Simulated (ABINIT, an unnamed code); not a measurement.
An input for ABINIT 10.8.3 (CaF2 (Fluorite)):

```
acell 3*1.0 Angstrom
rprim 
  -0.000000000000 2.731000000000 2.731000000000
  2.731000000000 0.000000000000 2.731000000000
  2.731000000000 2.731000000000 -0.000000000000
ntypat 2
znucl 20 9
natom 3
typat 1 2 2
xred 
  0.000000000000 0.000000000000 0.000000000000
  0.250000000000 0.250000000000 0.250000000000
  0.750000000000 0.750000000000 0.750000000000
pp_dirpath "pseudos"
pseudos "Ca.upf, F.upf"
ecut 36
ngkpt 6 6 6
nshiftk 1
shiftk 0 0 0
kptopt 1
chksymbreak 0
istwfk *1
occopt 1
irdwfk 1
optdriver 4
nband 161
gwcalctyp 0
ecutsigx 36
symsigma 1
nkptgw 2
kptgw 
  0.5000000000 0.5000000000 0.0000000000
  0.0000000000 0.0000000000 0.0000000000
bdgw 
  10 14
  10 15
ecuteps 7.8
irdscr 1
ppmodel 2
indata_prefix "in"
outdata_prefix "out"
tmpdata_prefix "tmp"
```

```sh
OMP_NUM_THREADS=1 mpirun -n 4 abinit run.abi > log
```

**Question.** Estimate wall time and host memory on 4 MPI ranks of Intel Xeon 6975P-C (Granite Rapids), shared host.

It took 35 s; on shared hardware allow 17 s to 70 s. Peak host memory was 1.9 GiB.

[Paths, hosts, dates, memory and timing lines, banners, echoed tables and standing remarks are left out of the program output.]

[Logs are printed without paths, hosts, clocks, repeated set-up lines and the standing remarks that a program may print on its own settings, such as how far it seeks lower states.]

[Runs of the session that timed out or met a known fault of the program may be left out.]

[Hosts, paths, dates, database ids (printed as entryN), source tags and the programs' standing remarks are cut or masked in the printed files.]

[G0W0 gaps are taken among the corrected bands and points alone; a level outside them can change the order at an edge.]

[Where the unnamed code stands beside ABINIT at settings called matched, ABINIT's density can come from a denser mesh and the files from another edition; pairs whose starting gaps differed by over 0.03 eV were left out, so agreement reads better than it is.]
